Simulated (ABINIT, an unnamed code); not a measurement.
## CsI (Pm-3m): zone-centre phonons

Aim: the zone-centre modes of CsI (Pm-3m).

Method: DFT LDA, scalar-relativistic, plane waves, PseudoDojo norm-conserving pseudopotentials, in ABINIT 10.8.3.

Most raw output is cut from this account.

## Step 1: The starting structure

The structure is cubic, space group Pm-3m (No. 221). Conventional cell: a = 4.400 Å, b = 4.400 Å, c = 4.400 Å, α = 90.00°, β = 90.00°, γ = 90.00°. Nearest to Cs lie 8 I at 3.81 Å. Nearest to I lie 8 Cs at 3.81 Å. Farther neighbours and most contacts between anions are not listed.

## Step 2: Relaxing the cell and atoms

The harmonic expansion needs vanishing forces, and a free crystal bears no stress, so cell and atoms are brought to rest. Stress is more sensitive to the basis than forces are: the last 3 Ha under the cutoff are smoothed with ecutsm, and the cutoff is raised above that of the later runs.

The starting cell comes from a relaxation made beforehand in the unnamed code (LDA, PseudoDojo NC).

The input, relax.abi:

```
# relaxation
ionmov 2
optcell 2
dilatmx 1.08
ntime 40
tolmxf 1.0d-05
tolvrs 1.0d-14
prtwf 0
prtden 0
chksymtnons 0

# basis, mesh and filling
ecut 39.0
ecutsm 3.0
ngkpt 6 6 6
nshiftk 1
shiftk 0.0 0.0 0.0
istwfk *1
occopt 1
nband 8
nstep 100
diemac 9.0
prtebands 0
prtgsr 0
useylm 1

# cell and atoms
acell 8.314008246 8.314008246 8.314008246
rprim 
    1.0 0.0 0.0
    0.0 1.0 0.0
    0.0 0.0 1.0
ntypat 2
znucl 55 53
natom 2
typat 1 2
xred 
    0.0 0.0 0.0
    0.5 0.5 0.5
pp_dirpath "./pseudo"
pseudos "Cs.upf, I.upf"
```

Started as:

```
$ OMP_NUM_THREADS=1 mpirun -n 2 abinit relax.abi > relax.log
```

Little changed from the start: no atom moved by 0.005 Å and no cell edge by 0.1 %.

Numbers from this step:

```yaml
volume_per_atom: 42.61 Å³
pressure: 1.34e-5 GPa
```

## Step 3: Self-consistent run for the response

First-order wavefunctions inherit every error of the ground state, hence the very tight tolvrs. The mesh is shifted off Γ, since shifted meshes converge sums over the zone faster.

The input, gs.abi:

```
# ground state
tolvrs 1.0d-16
prtden 1
prtwf 1

# basis, mesh and filling
ecut 31.0
ngkpt 6 6 6
nshiftk 1
shiftk 0.5 0.5 0.5
istwfk *1
occopt 1
nband 8
nstep 100
diemac 9.0
prtebands 0
prtgsr 0
useylm 1

# cell and atoms
acell 8.315906634 8.315906634 8.315906634
rprim 
    1.0 0.0 0.0
    0.0 1.0 0.0
    0.0 0.0 1.0
ntypat 2
znucl 55 53
natom 2
typat 1 2
xred 
    0.0 0.0 0.0
    0.5 0.5 0.5
pp_dirpath "./pseudo"
pseudos "Cs.upf, I.upf"
```

Started as:

```
$ OMP_NUM_THREADS=1 mpirun -n 2 abinit gs.abi > gs.log
```

Numbers from this step:

```yaml
pressure: -0.06280 GPa
```

The cell stands at -0.063 GPa, close enough for phonons.

## Step 4: The gap at rest

Empty bands on the ground state's density check that the gap assumed so far is there in this cell.

The input, gap.abi:

```
# empty bands on the ground state's density
iscf -2
getden_filepath "gso_DEN"
tolwfr 1.0d-12
nbdbuf 2
prtwf 0

# basis, mesh and filling
ecut 31.0
ngkpt 6 6 6
nshiftk 1
shiftk 0.0 0.0 0.0
istwfk *1
occopt 1
nband 12
nstep 100
diemac 9.0
prtebands 0
prtgsr 0
useylm 1

# cell and atoms
acell 8.315906634 8.315906634 8.315906634
rprim 
    1.0 0.0 0.0
    0.0 1.0 0.0
    0.0 0.0 1.0
ntypat 2
znucl 55 53
natom 2
typat 1 2
xred 
    0.0 0.0 0.0
    0.5 0.5 0.5
pp_dirpath "./pseudo"
pseudos "Cs.upf, I.upf"
```

Started as:

```
$ OMP_NUM_THREADS=1 mpirun -n 2 abinit gap.abi > gap.log
```

Read from the output:

| Property | Result |
| --- | --- |
| gap on the k-mesh | 3.804 eV |

In this cell the gap on the mesh is 3.8 eV, indirect (smallest direct 3.9 eV), so fixed occupations hold.

## Step 5: Zone-centre response

The derivative of the wavefunctions by k comes first, since the response to a field is built on it; then the field and the displacements that symmetry doesn't supply are solved at q = 0.

It reads the wavefunctions written in step 3.

The input, dfpt_gamma.abi:

```
ndtset 2

# common to the responses
getwfk_filepath "gso_WFK"
kptopt 2
nqpt 1
qpt 0.0 0.0 0.0
asr 0
chneut 0

# d/dk
rfelfd1 2
rfdir1 1 1 1
iscf1 -3
tolwfr1 1.0d-20

# displacements, field
rfphon2 1
rfatpol2 1 2
rfdir2 1 1 1
rfelfd2 3
getddk2 1
tolvrs2 1.0d-10
prtwf2 0

# basis, mesh and filling
ecut 31.0
ngkpt 6 6 6
nshiftk 1
shiftk 0.5 0.5 0.5
istwfk *1
occopt 1
nband 8
nstep 100
diemac 9.0
prtebands 0
prtgsr 0
useylm 1

# cell and atoms
acell 8.315906634 8.315906634 8.315906634
rprim 
    1.0 0.0 0.0
    0.0 1.0 0.0
    0.0 0.0 1.0
ntypat 2
znucl 55 53
natom 2
typat 1 2
xred 
    0.0 0.0 0.0
    0.5 0.5 0.5
pp_dirpath "./pseudo"
pseudos "Cs.upf, I.upf"
```

Started as:

```
$ OMP_NUM_THREADS=1 mpirun -n 2 abinit dfpt_gamma.abi > dfpt_gamma.log
```

This step gave:

| Item | Value |
| --- | --- |
| miss of the charge sum rule | 0.004732 e |
| largest acoustic frequency at the zone centre before the sum rule | -0.08 cm⁻¹ |
| highest optical zone-centre mode (no LO-TO term) | 68.43 cm⁻¹ |
| lowest optical zone-centre mode | 68.43 cm⁻¹ |
| mean high-frequency dielectric constant | 3.703 |
| largest Born charge in size (third of the trace) | 1.317 e |

Born charge (rows field, columns displacement), before the sum rule (e), principal values of the symmetric part by kind of site:

```csv
atom,atoms with these values,low,middle,high,mean
Cs1,1,1.32,1.32,1.32,1.32
I2,1,-1.31,-1.31,-1.31,-1.31
```

In full for Cs1:

```
1.32 0.00 0.00
0.00 1.32 0.00
0.00 0.00 1.32
```

High-frequency dielectric tensor:

```
3.70 0.00 0.00
0.00 3.70 0.00
0.00 0.00 3.70
```

The acoustic modes at Γ come out as far as 0.1 cm⁻¹ from zero, where they should vanish, a small numerical error; the Born charges miss their sum rule by 0.0047 e, which is good.

## Step 6: Modes with the sum rule

anaddb reads the merged derivatives, imposes the acoustic sum rule and charge neutrality, and adds the LO-TO term along chosen directions.

The input, anaddb.abi:

```
ddb_filepath "gamma_DDB"
output_file "anaddb.abo"
outdata_prefix "anaddb"
asr 1
chneut 1
enunit 2
eivec 1
nph1l 1
qph1l 0.0 0.0 0.0 1.0
dieflag 1
nph2l 3
qph2l 
    1.0 0.0 0.0 0.0
    0.0 0.0 1.0 0.0
    1.0 1.0 1.0 0.0
```

The input, mrgddb.in:

```
gamma_DDB
merged
2
dfpt_gammao_DS2_DDB
gso_DDB
```

Started as:

```
$ mrgddb < mrgddb.in > mrgddb.log
$ OMP_NUM_THREADS=1 anaddb anaddb.abi > anaddb.log
```

This step gave:

* mean static dielectric constant: 6.986
* highest mode moved by the LO-TO term: 93.99 cm⁻¹

No LO-TO term; unit eigenvectors of the mass-weighted matrix, from anaddb's displacements. The modes at Γ (shares of kinetic energy by element, %):

```csv
mode,frequency (cm⁻¹),symmetry,Cs %,I %
1,0.0,acoustic,51,49
2,0.0,acoustic,51,49
3,0.0,acoustic,51,49
4,68.4,T1u,49,51
5,68.4,T1u,49,51
6,68.4,T1u,49,51
```

Displacements in mode 4 (68.4 cm⁻¹), the largest set to 1:
```
Cs1  0.00  0.00  0.95
I2   0.00  0.00 -1.00
```

Trace of the oscillator strength, degenerate modes summed. Lines of the infrared spectrum (strongest = 100):

```csv
position (cm⁻¹),lines merged,"IR intensity, relative"
68,3,100
```

Static dielectric tensor (ions relaxed, fixed cell):

```
6.99 0.00 0.00
0.00 6.99 0.00
0.00 0.00 6.99
```

The rule moves no optical mode by more than 0.1 cm⁻¹.

## Step 7: Sum rules set otherwise (asr 0)

Without the rule the raw error of the acoustic modes shows.

Edit anaddb.abi of step 6 so:

```diff
@@ -3,4 +3,4 @@
 outdata_prefix "anaddb"
-asr 1
-chneut 1
+asr 0
+chneut 0
 enunit 2
```

mrgddb.in is that of step 6.

Zone-centre frequencies as printed; negative means imaginary. Modes:

```csv
mode,frequency (cm⁻¹)
1,-0.08
2,-0.08
3,-0.08
4,68.43
5,68.43
6,68.43
```

## Step 8: A second program

The same cell goes through another code at the same cutoff. The files are of one family, but the unnamed code's library holds files of its own making for some heavy elements, so those for I may differ. Its k mesh is centred on Γ.

This step: DFT LDA, scalar-relativistic, plane waves, norm-conserving pseudopotentials of its library (PseudoDojo's, some remade) (unnamed code).

The input, input.yaml:

```yaml
crystal:
  lattice:
    - [4.4005882788, 0.0, 0.0]
    - [0.0, 4.4005882788, 0.0]
    - [0.0, 0.0, 4.4005882788]
  atoms:
    - { symbol: Cs, position: [0.0, 0.0, 0.0] }
    - { symbol: I, position: [0.5, 0.5, 0.5] }
kpoints:
  mp_grid: { grid: [6, 6, 6] }
hamiltonian:
  xc: lda
  pseudopotentials: { kind: nc, accuracy: standard }
scf:
  occupations: { method: fixed }
output:
  eigenvalues: true
basis:
  ecutwfc: 843.553
phonons:
  method: dfpt
  dielectric: true
  rigid_motions: translations
```

Started as:

```
$ dft run input.yaml --threads 2 --pin off --max-ram 4096MiB --backend cpu --events-out ev --progress --plain --runs-dir out
```

It took 31 s on 2 threads; peak memory 0.84 GiB; 60 s of CPU time.

Read from the output:

```yaml
sum_rule_residual_before_enforcement: 1.39e-5 eV/Å²
miss_of_the_charge_sum_rule: 0.005057 e
estimated_error_of_the_dielectric_tensor: 0.01066
estimated_error_of_the_born_charges: 0.01338 e
highest_optical_zone_centre_mode_no_lo_to_term: 68.3 cm⁻¹
lowest_optical_zone_centre_mode: 68.3 cm⁻¹
mean_high_frequency_dielectric_constant: 3.712
largest_born_charge_in_size_third_of_the_trace: 1.314 e
mean_static_dielectric_constant: 7.006
highest_mode_moved_by_the_lo_to_term: 93.83 cm⁻¹
```

Transverse modes. Infrared lines, with heights relative to the strongest:

```csv
position (cm⁻¹),label,"IR intensity ((D/Å)²/amu), degenerate modes summed, relative"
68,T1u,100
```

The log warns that the force constants on this k mesh are to be taken as unconverged.

## Step 9: The two compared: ABINIT PseudoDojo and the unnamed code, library NC

Worked out from the results:

```yaml
root_mean_square_difference: 0.13 cm⁻¹
largest_difference: 0.13 cm⁻¹
```

Frequencies side by side, by row:

```csv
q (reciprocal lattice),mode,ABINIT PseudoDojo (cm⁻¹),"unnamed code, library NC (cm⁻¹)"
0 0 0,1,0,0
0 0 0,2,0,0
0 0 0,3,0,0
0 0 0,4,68.43,68.3
0 0 0,5,68.43,68.3
0 0 0,6,68.43,68.3
```

The two runs side by side. Further quantities:

```csv
quantity,ABINIT PseudoDojo,"unnamed code, library NC"
mean ε∞,3.703,3.712
"largest Born charge in size (e; the first before, the second after the charge sum rule)",1.317,1.314
summed IR intensity ((D/Å)²/amu),1.843,1.842
```

At the zone centre the largest difference (acoustic modes at Γ apart) is 0.2 % of the highest mode.

## Step 10: Summary of results

* space group after relaxation: Pm-3m
* volume per atom: 42.6 Å³
* highest optical zone-centre mode (no LO-TO term): 68.4 cm⁻¹
* highest mode moved by the LO-TO term: 94.0 cm⁻¹
* mean high-frequency dielectric constant: 3.70
* largest Born charge in size (third of the trace): 1.32 e
* mean static dielectric constant: 6.99
* imaginary optical modes at the zone centre (no q mesh in this session): none
* largest difference from the unnamed code, library NC: 0.13 cm⁻¹

At the LDA level the optical modes of CsI (Pm-3m) at the zone centre (no LO-TO term) lie at 68 cm⁻¹. Along the directions run, the highest mode that the macroscopic field moves lies at 94 cm⁻¹. Lattice motion raises the mean dielectric constant from 3.703 to 6.986. The Born charge of Cs is 1.317 e against a formal charge of +1, somewhat above it. The Lyddane-Sachs-Teller relation holds: (ωLO/ωTO)² is 1.89 and ε₀/ε∞ is 1.89. ABINIT PseudoDojo and the unnamed code, library NC agree to 0.13 cm⁻¹ (0.2 % of the highest mode compared) on all solved modes but the acoustic ones at Γ, without the LO-TO term. These are harmonic frequencies at zero temperature: anharmonic shifts and linewidths and thermal expansion are left out. Spin-orbit coupling is left out, which can matter for the heavy elements here. The unnamed code warns that the cutoff lies 11 % under the one recommended for these files; agreement at one cutoff is not convergence. The unnamed code's log warns that force constants on this k mesh are to be taken as unconverged.

[Host names and launcher messages were left out of these logs when they were recorded.]

[Logs are printed without paths, hosts, clocks, repeated set-up lines and the standing remarks that a program may print on its own settings, such as how far it seeks lower states.]

[Hosts, paths, dates, database ids (printed as entryN), source tags and the programs' standing remarks are cut or masked in the printed files.]
